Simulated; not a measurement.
# Preparing ZnO (P6_3mc) as a host crystal

Aim: the runs on the perfect crystal ZnO (P6_3mc) that a defect calculation needs first.

Calculated with an electronic-structure code; plane-wave PAW DFT, r2SCAN; relaxation of the host's cell and atoms; PAW set soft_1, in the first sound run; inputs show where later runs differ.

## 1. The starting structure

The structure is hexagonal, space group P6_3mc (No. 186). Conventional cell: a = 3.237 Å, b = 3.237 Å, c = 5.222 Å, α = 90.00°, β = 90.00°, γ = 120.00°. Nearest to Zn lie 4 O at 1.97 to 1.98 Å. Nearest to O lie 4 Zn at 1.97 to 1.98 Å. Farther neighbours and most contacts between anions are not listed.

## 2. Host cell relaxation

Lattice and positions are set free, within the symmetry that the program keeps.

The input, cell/input.yaml:

```yaml
crystal:
  lattice:
    - [3.237351, 0.0, 0.0]
    - [-1.6186755, 2.8036282, 0.0]
    - [0.0, 0.0, 5.2220613]
  atoms:
    - { symbol: Zn, position: [0.66666667, 0.33333333, 0.5005917] }
    - { symbol: Zn, position: [0.33333333, 0.66666667, 0.0005917] }
    - { symbol: O, position: [0.66666667, 0.33333333, 0.8797183] }
    - { symbol: O, position: [0.33333333, 0.66666667, 0.3797183] }
basis:
  ecutwfc: 500
  xc_grid: 2
hamiltonian:
  xc: r2scan
  pseudopotentials: { kind: paw, paw: { folder: soft_1 } }
kpoints:
  mp_grid: { grid: [10, 10, 6] }
scf:
  occupations: { method: fixed }
  max_iter: 100
relax:
  f_tol: 0.005
  max_steps: 60
  cell: {}
output:
  forces: true
  stress: true
checkpoint:
  write: "../cell.run"
  compress: false
  write_wavefunctions: false
  write_every: 100000
```

On the command line:

```sh
$ dft run input.yaml --threads 4 --pin off --max-ram 7536MiB --backend cpu --events-out ev --progress --plain --runs-dir out
```

Numbers of over 12 decimals in the logs are rounded to 6 here.

The program printed:

```text
[... repeated set-up lines and file paths are left out, and long positions are rounded to six places ...]
Engine: dft, x86_64-unknown-linux-gnu
Pseudopotentials: kind: paw
Pseudopotential: Zn, paw, valence charge 12, recommended cutoff 500 eV (meta_gga), soft_1/Zn.paw
Pseudopotential: O, paw, valence charge 6, recommended cutoff 500 eV (meta_gga), soft_1/O.paw
Functional definition: r2SCAN
  parameter k0 = 0.174
  parameter k1 = 0.065
  parameter a1 = 4.9479
  exchange = r2scan_x(k0 = k0, k1 = k1, a1 = a1)
  correlation = r2scan_c
Crystal: 4 atoms, lattice volume = 47.397 Å³
Basis set: ecut = 500 eV, 1177 PW (Γ), exchange–correlation on 48×48×80 points (8 copies of the dense FFT grid, shifted against one another)
Bands: 22, of which v1, the nominal top of the filled ones, is band 18 counted from 1 (17 counted from 0)
Symmetry: 12 space group operations
Space group: P63mc (ITA 186), of the structure as read, at distance tolerance 3.6e-5 Å
k-points: 56 of 600 (time reversal used)
Non-local potential: Zn, projectors of the file, l = 0: 2, l = 1: 2, l = 2: 3, l = 3: 1
Non-local potential: O, projectors of the file, l = 0: 2, l = 1: 2, l = 2: 1
PAW form: soft (Blöchl's): semilocal exchange-correlation on the pseudo side does not see the compensation charge
PAW frozen core: Zn, regenerated for the run's functional (the file was generated under x = pbe(κ = 0.804, μ = 0.219515), c = pbe(β = 0.066725))
PAW frozen core: O, regenerated for the run's functional (the file was generated under x = pbe(κ = 0.804, μ = 0.219515), c = pbe(β = 0.066725))
PAW one-centre angular grid: Zn, 590 points (default); XC on 160 Gauss nodes
PAW one-centre angular grid: O, 302 points (default); XC on 160 Gauss nodes
Initial density: superposition of atomic densities (chi_scale 0.1, normalization cell, long waves kept (reshape's long-wave potential 0.00 eV rms))
Initial wavefunctions: pseudopotential atomic-orbital guess
Functional: x = r2scan, c = r2scan; τ floored in thin density (d = 2e-4 eV/Å³)
SCF iter   1: F=—  HF=-7790.854477 eV  |F-HF|=—  |Δ(HF+E_count)|=         —  Δρ=1.24e-1  dr2=3.83e0  dr2_τ=8.62e-2  ethr=3.10e-3  ⟨swp⟩=4.4  Hψ=5703  notcnv=0  defer=102
preconditioner: auto → Resta (q_TF=auto, 2.606 Å⁻¹)  ε∞=5.7  [insulator: Δε(μ)=1.673 eV  Ē_g=14.865 eV  n_scr=22 (ndim 8)  ℏωp=32.4 eV  f_vac=0.000  ε∞_Penn≈5.7]
SCF iter   2: F=—  HF=-7789.894230 eV  |F-HF|=—  |Δ(HF+E_count)|=   9.60e-1  Δρ=3.01e-2  dr2=3.59e-1  dr2_τ=1.73e-2  ethr=3.10e-3  ⟨swp⟩=2.8  Hψ=2862  notcnv=0  defer=100
SCF iter   3: F=—  HF=-7789.853915 eV  |F-HF|=—  |Δ(HF+E_count)|=   4.03e-2  Δρ=2.15e-2  dr2=1.72e-1  dr2_τ=3.94e-3  ethr=9.96e-4  ⟨swp⟩=2.0  Hψ=2690  notcnv=0  defer=108
SCF iter   4: F=—  HF=-7789.854218 eV  |F-HF|=—  |Δ(HF+E_count)|=   3.03e-4  Δρ=8.19e-3  dr2=1.49e-2  dr2_τ=5.83e-4  ethr=4.78e-4  ⟨swp⟩=2.1  Hψ=2250  notcnv=0  defer=111
SCF iter   5: F=—  HF=-7789.865501 eV  |F-HF|=—  |Δ(HF+E_count)|=   1.13e-2  Δρ=3.08e-3  dr2=4.02e-3  dr2_τ=1.72e-4  ethr=4.15e-5  ⟨swp⟩=2.4  Hψ=2714  notcnv=0  defer=111
SCF iter   6: F=—  HF=-7789.864491 eV  |F-HF|=—  |Δ(HF+E_count)|=   1.01e-3  Δρ=1.41e-3  dr2=4.81e-4  dr2_τ=8.68e-6  ethr=1.12e-5  ⟨swp⟩=2.7  Hψ=2328  notcnv=0  defer=112
SCF iter   7: F=—  HF=-7789.864606 eV  |F-HF|=—  |Δ(HF+E_count)|=   1.15e-4  Δρ=3.47e-4  dr2=3.77e-5  dr2_τ=1.65e-6  ethr=1.34e-6  ⟨swp⟩=2.0  Hψ=2240  notcnv=0  defer=112
SCF iter   8: F=—  HF=-7789.864602 eV  |F-HF|=—  |Δ(HF+E_count)|=   3.20e-6  Δρ=5.57e-5  dr2=1.17e-6  dr2_τ=1.60e-8  ethr=1.05e-7  ⟨swp⟩=2.0  Hψ=2120  notcnv=0
SCF iter   9: F=-7789.864603 eV  HF=-7789.864603 eV  |F-HF|=9.04e-10  |Δ(HF+E_count)|=   1.84e-7  Δρ=7.98e-6  dr2=2.20e-8  dr2_τ=1.37e-9  ethr=2.78e-10  ⟨swp⟩=3.2  Hψ=5583  notcnv=0
SCF 1 converged in 9 iterations: F = -7789.864603 eV  dr2 = 2.20e-8
  greatest PAW one-centre occupation: 0.987 electrons in one spin orbital (limit 2), on the Zn atom at site 0 (counted from 0), in its partial waves of l = 2
relax step   1: F+E_penalty+E_count = -7789.86460267 eV  Δ(F+E_penalty+E_count) = +0.000e0 eV  max|allowed force component| = 6.085e-3 eV/Å  Δτ_max = 0.0000 Å  P = -0.498 GPa  Ω = 47.397 Å³  (9 SCF iters, dr2 threshold 1.00e-7 eV, accepted)
[... the SCF cycles and remarks between the steps are left out from here to the last step ...]
relax step   2: F+E_penalty+E_count = -7789.86489067 eV  Δ(F+E_penalty+E_count) = -2.880e-4 eV  max|allowed force component| = 6.224e-3 eV/Å  Δτ_max = 0.0004 Å  P = -0.235 GPa  Ω = 47.313 Å³  energy of the carried Pulay correction = +8.120e-5 eV  (4 SCF iters, dr2 threshold 4.00e-7 eV, accepted)
relax step   3: F+E_penalty+E_count = -7789.86502876 eV  Δ(F+E_penalty+E_count) = -1.381e-4 eV  max|allowed force component| = 4.030e-3 eV/Å  Δτ_max = 0.0005 Å  P = +0.006 GPa  Ω = 47.236 Å³  energy of the carried Pulay correction = +1.552e-4 eV  (5 SCF iters, dr2 threshold 1.38e-7 eV, accepted)
Initial wavefunctions: pseudopotential atomic-orbital guess (no wavefunctions were taken with the density)
iter 1 solved again at ethr=1.54e-7 eV; its pass at ethr=3.10e-3 eV (dr2=5.56e-5 eV) is discarded
SCF iter   1: F=—  HF=-7789.864841 eV  |F-HF|=—  |Δ(HF+E_count)|=         —  Δρ=2.32e-5  dr2=1.10e-7  dr2_τ=3.02e-8  ethr=1.54e-7  ⟨swp⟩=3.0  Hψ=9045  notcnv=0  defer=112
SCF iter   2: F=—  HF=-7789.864841 eV  |F-HF|=—  |Δ(HF+E_count)|=   1.72e-7  Δρ=1.41e-5  dr2=3.51e-8  dr2_τ=4.34e-9  ethr=3.07e-10  ⟨swp⟩=2.1  Hψ=2240  notcnv=0  defer=110
SCF iter   3: F=—  HF=-7789.864841 eV  |F-HF|=—  |Δ(HF+E_count)|=  5.60e-10  Δρ=3.50e-6  dr2=3.17e-9  dr2_τ=8.67e-10  ethr=9.74e-11  ⟨swp⟩=2.0  Hψ=2241  notcnv=0  defer=110
SCF iter   4: F=—  HF=-7789.864841 eV  |F-HF|=—  |Δ(HF+E_count)|=   1.13e-9  Δρ=8.34e-7  dr2=3.08e-10  dr2_τ=1.61e-11  ethr=8.79e-12  ⟨swp⟩=2.0  Hψ=2128  notcnv=0  defer=110
SCF iter   5: F=—  HF=-7789.864841 eV  |F-HF|=—  |Δ(HF+E_count)|=  2.46e-10  Δρ=7.94e-7  dr2=1.87e-10  dr2_τ=7.90e-12  ethr=1.00e-12  ⟨swp⟩=2.0  Hψ=2128  notcnv=0  defer=110
SCF iter   6: F=-7789.864841 eV  HF=-7789.864841 eV  |F-HF|=6.37e-12  |Δ(HF+E_count)|=  5.64e-11  Δρ=2.47e-7  dr2=2.66e-11  dr2_τ=1.49e-12  ethr=1.00e-12  ⟨swp⟩=3.7  Hψ=5789  notcnv=0
SCF 4 converged in 6 iterations: F = -7789.864841 eV  dr2 = 2.66e-11
relax step   4: F+E_penalty+E_count = -7789.86484073 eV  Δ(F+E_penalty+E_count) = +1.880e-4 eV  max|allowed force component| = 4.052e-3 eV/Å  Δτ_max = 0.0000 Å  P = +0.006 GPa  Ω = 47.236 Å³  stress off target by 2.33e-2 GPa  SCF on the basis re-selected at this cell (its energy is not comparable with the rows above)  (6 SCF iters)
basis re-selected at this cell: Δ(F+E_penalty+E_count) = +1.880e-4 eV, ΔP = -0.000 GPa vs the last step (what re-selecting the basis moved, of the pressure what is left beyond the Pulay correction that the steps carried, after the strain that the cell walked [...]
SCF converged after 6 iterations
Free energy (F): -7789.864841 eV
Harris-Foulkes:  -7789.864841 eV  (|F-HF|=6.37e-12)
Internal energy: -7789.864841 eV  (E = F + TS)
E sigma→0 (E₀):  -7789.864841 eV
Fermi energy:    6.918174 eV
--- Per-component energies (eV) ---
  E_band       = 47.846716
  E_kinetic    = 629.975638
  E_local      = -4446.295563  (includes V_loc(G=0)·N_el)
  E_nonlocal   = 1767.647447
  E_hartree    = 1676.904846
  E_xc         = -280.241593
  E_vxc        = -304.725073  (∫ρ·V_xc dr)
  E_paw        = -4167.118820  (= ΣΔE_a)
  E_vpaw       = -970.513528  (= ΣTr[D̂ρ^β])
  E_aug_tail   = 0.000657  (compensation charges beyond the density's cutoff)
  E_vtau       = 17.947537  (kinetic-family band-sum trace: ∫τ·v_τ [+ j·A + Jᵃ·Aᵃ] dr)
  E_ewald      = -2970.308336
  E_core_change = -0.429116  (= ΣΔE_core)
  E_smearing   = -0.000000  (= −TS)
  E_closure    = -0.000000  (closes the sum)
  Σ components = -7789.864841   (vs F -7789.864841, Δ=0.00e0)
--- Forces (eV/Å), atoms counted from 1 ---
  atom   1  Zn     0.00000000     0.00000000    -0.00369273
  atom   2  Zn     0.00000000    -0.00000000    -0.00369273
  atom   3  O      0.00000000    -0.00000000     0.00441105
  atom   4  O     -0.00000000     0.00000000     0.00441105
  max |Σ_I F_I| component: 1.44e-3 eV/Å
--- Stress (GPa, compression-positive) ---
       -0.002186       0.000000      -0.000000
        0.000000      -0.002186      -0.000000
       -0.000000      -0.000000       0.023254
  P = ⅓ Tr σ = 0.0063 GPa (0.063 kbar)
--- Relaxed structure (3 steps of the walk, 3 accepted, 1 SCFs on fresh bases) ---
  F+E_penalty+E_count = -7789.86484073 eV   max|allowed force component| = 4.052e-3 eV/Å   (the final SCF, on the basis selected at the relaxed cell)
  cell:  # Å, volume = 47.2360 Å³
    - [3.234895, 0, 0]
    - [-1.617448, 2.801502, 0]
    - [0, 0.0, 5.212209]
  atoms:
    - { symbol: Zn, position: [0.666667, 0.333333, 0.500418] }
    - { symbol: Zn, position: [0.333333, 0.666667, 0.000418] }
    - { symbol: O, position: [0.666667, 0.333333, 0.879892] }
    - { symbol: O, position: [0.333333, 0.666667, 0.379892] }
```

Elapsed: 7.8 s, on 4 threads of AMD EPYC 7B13 (Zen 3), shared host; peak memory 0.49 GiB; 29 s of CPU time.

Relaxation path:

```
step  energy less that of the first step (eV)  largest force component (eV/Å)  pressure (GPa)  volume (Å³)
   1                                   0.0000                          0.0061           -0.50        47.40
   2                                  -0.0003                          0.0062           -0.23        47.31
   3                                  -0.0004                          0.0040            0.01        47.24
  4*                                  -0.0002                          0.0041            0.01        47.24
```

Relaxation steps marked * repeat the geometry before them on a plane-wave basis chosen anew for their cell, so energy and pressure can jump there.

The run keeps the 12 symmetry operations that it works with, so distortions that break them were not tested.

```
conventional cell, symmetrised  before  after  change
                         a (Å)   3.237  3.235  -0.1 %
                         b (Å)   3.237  3.235  -0.1 %
                         c (Å)   5.222  5.212  -0.2 %
              volume (Å³/atom)   11.85  11.81  -0.3 %
```

The relaxed structure:

```xyz
4
Lattice="3.2349 0.0000 0.0000 -1.6174 2.8015 0.0000 0.0000 0.0000 5.2122" Properties=species:S:1:pos:R:3 pbc="T T T"
Zn    1.6174    0.9338    2.6083
Zn    0.0000    1.8677    0.0022
O     1.6174    0.9338    4.5862
O     0.0000    1.8677    1.9801
```

This step gave:

```yaml
pressure: 0.006294 GPa
```

The cell shrank by 0.3 % in volume.

## 3. Primitive cell on a dense mesh

A dense mesh gives the host's converged energy, against which the supercell's sampling is tested.

This step: plane-wave PAW DFT, r2SCAN; single point of the host's primitive cell on a dense mesh; PAW set soft_1.

The input, dense/input.yaml:

```yaml
crystal:
  lattice:
    - [3.2348954936, 0.0, 0.0]
    - [-1.6174477468, 2.8015016761, 0.0]
    - [0.0, 0.0, 5.2122085006]
  atoms:
    - { symbol: Zn, position: [0.6666666667, 0.3333333333, 0.5004175159] }
    - { symbol: Zn, position: [0.3333333333, 0.6666666667, 0.0004175159] }
    - { symbol: O, position: [0.6666666667, 0.3333333333, 0.8798924841] }
    - { symbol: O, position: [0.3333333333, 0.6666666667, 0.3798924841] }
basis:
  ecutwfc: 500
  xc_grid: 2
hamiltonian:
  xc: r2scan
  pseudopotentials: { kind: paw, paw: { folder: soft_1 } }
kpoints:
  mp_grid: { grid: [10, 10, 6] }
scf:
  occupations: { method: fermi_dirac, width: 0.01 }
  max_iter: 80
```

The program printed:

```text
[...]
Crystal: 4 atoms, lattice volume = 47.236 Å³
Basis set: ecut = 500 eV, 1165 PW (Γ), exchange–correlation on 48×48×80 points (8 copies of the dense FFT grid, shifted against one another)
Bands: 22, of which v1, the nominal top of the filled ones, is band 18 counted from 1 (17 counted from 0)
Symmetry: 12 space group operations
[...]
k-points: 56 of 600 (time reversal used)
[...]
SCF iter   1: F=—  HF=-7790.853507 eV  |F-HF|=—  |Δ(HF+E_count)|=         —  Δρ=1.24e-1  dr2=3.82e0  dr2_τ=8.77e-2  ethr=3.10e-3  ⟨swp⟩=6.1  Hψ=6316  notcnv=0
[...]
SCF iter   9: F=-7789.864841 eV  HF=-7789.864841 eV  |F-HF|=2.21e-9  |Δ(HF+E_count)|=   1.91e-7  Δρ=7.24e-6  dr2=1.92e-8  dr2_τ=1.14e-9  ethr=2.78e-10  ⟨swp⟩=1.1  Hψ=3709  notcnv=0
SCF 1 converged in 9 iterations: F = -7789.864841 eV  dr2 = 1.92e-8
[...]
SCF converged after 9 iterations
Free energy (F): -7789.864841 eV
[...]
Internal energy: -7789.864841 eV  (E = F + TS)
E sigma→0 (E₀):  -7789.864841 eV
Fermi energy:    7.539011 eV
[...]
```

Run time: 2.5 s. Hardware: 4 threads; peak memory 0.46 GiB; 9.3 s of CPU time.

## 4. Self-consistent run

This step: plane-wave PAW DFT, r2SCAN; single point of the defect-free supercell, a test of its k-points; PAW set soft_1.

System of this step: ZnO (P6_3mc). Symmetry: P6_3mc, No. 186, hexagonal system. Conventional cell: a = 3.235 Å, b = 3.235 Å, c = 5.212 Å, α = 90.00°, β = 90.00°, γ = 120.00°. Nearest to Zn lie 4 O at 1.97 to 1.98 Å. Nearest to O lie 4 Zn at 1.97 to 1.98 Å. Farther neighbours and most contacts between anions are not listed.

The input, pristine.sampling/input.yaml:

```yaml
crystal:
  lattice:
    - [6.4697909873, 0.0, 0.0]
    - [-3.2348954936, 5.6030033522, 0.0]
    - [0.0, 0.0, 10.4244170012]
  atoms:
    - { symbol: Zn, position: [0.3333333334, 0.1666666666, 0.250208758] }
    - { symbol: Zn, position: [0.1666666666, 0.3333333334, 0.000208758] }
    - { symbol: O, position: [0.3333333334, 0.1666666666, 0.439946242] }
    - { symbol: O, position: [0.1666666666, 0.3333333334, 0.189946242] }
    - { symbol: Zn, position: [0.3333333334, 0.1666666666, 0.750208758] }
    - { symbol: Zn, position: [0.1666666666, 0.3333333334, 0.500208758] }
    - { symbol: O, position: [0.3333333334, 0.1666666666, 0.939946242] }
    - { symbol: O, position: [0.1666666666, 0.3333333334, 0.689946242] }
    - { symbol: Zn, position: [0.3333333334, 0.6666666666, 0.250208758] }
    - { symbol: Zn, position: [0.1666666666, 0.8333333333, 0.000208758] }
    - { symbol: O, position: [0.3333333334, 0.6666666666, 0.439946242] }
    - { symbol: O, position: [0.1666666666, 0.8333333333, 0.189946242] }
    - { symbol: Zn, position: [0.3333333334, 0.6666666666, 0.750208758] }
    - { symbol: Zn, position: [0.1666666666, 0.8333333333, 0.500208758] }
    - { symbol: O, position: [0.3333333334, 0.6666666666, 0.939946242] }
    - { symbol: O, position: [0.1666666666, 0.8333333333, 0.689946242] }
    - { symbol: Zn, position: [0.8333333333, 0.1666666666, 0.250208758] }
    - { symbol: Zn, position: [0.6666666666, 0.3333333334, 0.000208758] }
    - { symbol: O, position: [0.8333333333, 0.1666666666, 0.439946242] }
    - { symbol: O, position: [0.6666666666, 0.3333333334, 0.189946242] }
    - { symbol: Zn, position: [0.8333333333, 0.1666666666, 0.750208758] }
    - { symbol: Zn, position: [0.6666666666, 0.3333333334, 0.500208758] }
    - { symbol: O, position: [0.8333333333, 0.1666666666, 0.939946242] }
    - { symbol: O, position: [0.6666666666, 0.3333333334, 0.689946242] }
    - { symbol: Zn, position: [0.8333333333, 0.6666666666, 0.250208758] }
    - { symbol: Zn, position: [0.6666666666, 0.8333333333, 0.000208758] }
    - { symbol: O, position: [0.8333333333, 0.6666666666, 0.439946242] }
    - { symbol: O, position: [0.6666666666, 0.8333333333, 0.189946242] }
    - { symbol: Zn, position: [0.8333333333, 0.6666666666, 0.750208758] }
    - { symbol: Zn, position: [0.6666666666, 0.8333333333, 0.500208758] }
    - { symbol: O, position: [0.8333333333, 0.6666666666, 0.939946242] }
    - { symbol: O, position: [0.6666666666, 0.8333333333, 0.689946242] }
basis:
  ecutwfc: 500
  xc_grid: 2
hamiltonian:
  xc: r2scan
  pseudopotentials: { kind: paw, paw: { folder: soft_1 } }
kpoints:
  mp_grid: { grid: [1, 1, 1], shift: [0.25, 0.25, 0.25] }
scf:
  occupations: { method: fermi_dirac, width: 0.01 }
  max_iter: 80
```

The program printed:

```text
[...]
Crystal: 32 atoms, lattice volume = 377.888 Å³
Basis set: ecut = 500 eV, 9573 PW (Γ), exchange–correlation on 96×96×160 points (8 copies of the dense FFT grid, shifted against one another)
Bands: 176, of which v1, the nominal top of the filled ones, is band 144 counted from 1 (143 counted from 0)
Symmetry: 16 space group operations
k-points: 1
[...]
SCF iter   1: F=—  HF=-62328.672581 eV  |F-HF|=—  |Δ(HF+E_count)|=         —  Δρ=1.25e-1  dr2=3.06e1  dr2_τ=6.19e-1  ethr=3.10e-3  ⟨swp⟩=6.0  Hψ=757  notcnv=0  defer=1
[...]
SCF iter   3: F=—  HF=-62320.541085 eV  |F-HF|=—  |Δ(HF+E_count)|=   3.76e-1  Δρ=2.13e-2  dr2=1.36e0  dr2_τ=3.02e-2  ethr=9.82e-4  ⟨swp⟩=2.0  Hψ=327  notcnv=0  defer=15
automatic band count: iteration 3 solves 166 bands in place of 176: the levels show a gap, and the empty bands left out lie too high to hold charge; the band table lists the bands solved (type scf.n_extra_bands for more)
SCF iter   4: F=—  HF=-62320.554774 eV  |F-HF|=—  |Δ(HF+E_count)|=   1.37e-2  Δρ=8.17e-3  dr2=1.15e-1  dr2_τ=4.99e-3  ethr=4.71e-4  ⟨swp⟩=2.0  Hψ=286  notcnv=0  defer=15
[...]
SCF iter  10: F=-62320.636625 eV  HF=-62320.636625 eV  |F-HF|=1.22e-9  |Δ(HF+E_count)|=   1.46e-9  Δρ=1.69e-6  dr2=1.21e-8  dr2_τ=6.49e-10  ethr=1.31e-10  ⟨swp⟩=3.0  Hψ=319  notcnv=0
SCF 1 converged in 10 iterations: F = -62320.636625 eV  dr2 = 1.21e-8
[...]
SCF converged after 10 iterations
Free energy (F): -62320.636625 eV
[...]
Internal energy: -62320.636625 eV  (E = F + TS)
E sigma→0 (E₀):  -62320.636625 eV
Fermi energy:    8.400341 eV
[...]
```

It took 4.1 s on 4 threads; peak memory 0.92 GiB.

Numbers from this step:

- energy over dense mesh: -0.05368 eV/atom

[end of part 1 of 3]

[Logs are printed without paths, hosts, clocks, repeated set-up lines and the standing remarks that a program may print on its own settings, such as how far it seeks lower states.]

[Hosts, paths, dates, database ids (printed as entryN), source tags and the programs' standing remarks are cut or masked in the printed files.]

[Runs of the host that timed out are not shown.]

[For some hosts the program warned that the k-mesh of the response run may be too coarse for force constants and the static dielectric constant; such warnings are not always shown.]

[The program warned that the k-mesh of a response run behind this text may be too coarse: force constants, and the static dielectric constant and all else formed from them, are not shown converged.]
